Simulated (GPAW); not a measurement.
An input for GPAW 26.7.0 (VBiO4 (Dreyerite)):

```python
import json
import numpy as np
from gpaw.mpi import world
from gpaw import GPAW

path = [[0.000000, 0.000000, 0.000000],
    [0.000000, 0.000000, 0.062500],
    [0.000000, 0.000000, 0.125000],
    [0.000000, 0.000000, 0.187500],
    [0.000000, 0.000000, 0.250000],
    [0.000000, 0.000000, 0.312500],
    [0.000000, 0.000000, 0.375000],
    [0.000000, 0.000000, 0.437500],
    [-0.000000, 0.000000, 0.500000],
    [-0.062500, 0.062500, 0.500000],
    [-0.125000, 0.125000, 0.500000],
    [-0.187500, 0.187500, 0.500000],
    [-0.250000, 0.250000, 0.500000],
    [-0.312500, 0.312500, 0.500000],
    [-0.375000, 0.375000, 0.500000],
    [-0.437500, 0.437500, 0.500000],
    [-0.500000, 0.500000, 0.500000],
    [-0.437500, 0.437500, 0.437500],
    [-0.375000, 0.375000, 0.375000],
    [-0.312500, 0.312500, 0.312500],
    [-0.250000, 0.250000, 0.250000],
    [-0.187500, 0.187500, 0.187500],
    [-0.125000, 0.125000, 0.125000],
    [-0.062500, 0.062500, 0.062500],
    [0.000000, 0.000000, 0.000000],
    [0.056650, 0.056650, -0.056650],
    [0.113299, 0.113299, -0.113299],
    [0.169949, 0.169949, -0.169949],
    [0.226598, 0.226598, -0.226598],
    [0.283248, 0.283248, -0.283248],
    [0.339898, 0.339898, -0.339898],
    [0.396547, 0.396547, -0.396547],
    [0.453197, 0.453197, -0.453197],
    [-0.453197, 0.546803, 0.453197],
    [-0.459047, 0.540953, 0.459047],
    [-0.464898, 0.535102, 0.464898],
    [-0.470748, 0.529252, 0.470748],
    [-0.476598, 0.523402, 0.476598],
    [-0.482449, 0.517551, 0.482449],
    [-0.488299, 0.511701, 0.488299],
    [-0.494150, 0.505850, 0.494150],
    [-0.500000, 0.500000, 0.500000],
    [0.000000, 0.000000, 0.500000],
    [0.031250, 0.031250, 0.468750],
    [0.062500, 0.062500, 0.437500],
    [0.093750, 0.093750, 0.406250],
    [0.125000, 0.125000, 0.375000],
    [0.156250, 0.156250, 0.343750],
    [0.187500, 0.187500, 0.312500],
    [0.218750, 0.218750, 0.281250],
    [0.250000, 0.250000, 0.250000],
    [0.218750, 0.281250, 0.218750],
    [0.187500, 0.312500, 0.187500],
    [0.156250, 0.343750, 0.156250],
    [0.125000, 0.375000, 0.125000],
    [0.093750, 0.406250, 0.093750],
    [0.062500, 0.437500, 0.062500],
    [0.031250, 0.468750, 0.031250],
    [0.000000, 0.500000, 0.000000],
    [0.000000, 0.437500, 0.000000],
    [0.000000, 0.375000, 0.000000],
    [0.000000, 0.312500, 0.000000],
    [0.000000, 0.250000, 0.000000],
    [0.000000, 0.187500, 0.000000],
    [0.000000, 0.125000, 0.000000],
    [0.000000, 0.062500, 0.000000],
    [0.000000, 0.000000, 0.000000]]
calc = GPAW('gs.gpw').fixed_density(kpts=path,
    symmetry='off',
    nbands=62,
    convergence={'bands': 58},
    txt='bands.txt')
res = {}
kpts = calc.get_ibz_k_points()
res['kpts'] = kpts
res['eigenvalues'] = [calc.get_eigenvalues(kpt=k) for k in range(len(kpts))]
res['n_electrons'] = calc.get_number_of_electrons()

if world.rank == 0:
    with open('result.json', 'w') as f:
        json.dump(res, f, default=lambda x: x.tolist())
```

```sh
mpirun -n 4 gpaw python run.py
```

Estimate wall time and host memory on 4 MPI ranks of Arm Neoverse V2, shared host.

It took 2.8 min; on shared hardware allow 84 s to 5.6 min. Peak host memory was 1.7 GiB.

[Paths, hosts, dates, memory and timing lines, banners, echoed tables and standing remarks are left out of the program output.]

[Logs are printed without paths, hosts, clocks, repeated set-up lines and the standing remarks that a program may print on its own settings, such as how far it seeks lower states.]

[Runs of the session that timed out or met a known fault of the program may be left out.]

[Hosts, paths, dates, database ids (printed as entryN), source tags and the programs' standing remarks are cut or masked in the printed files.]
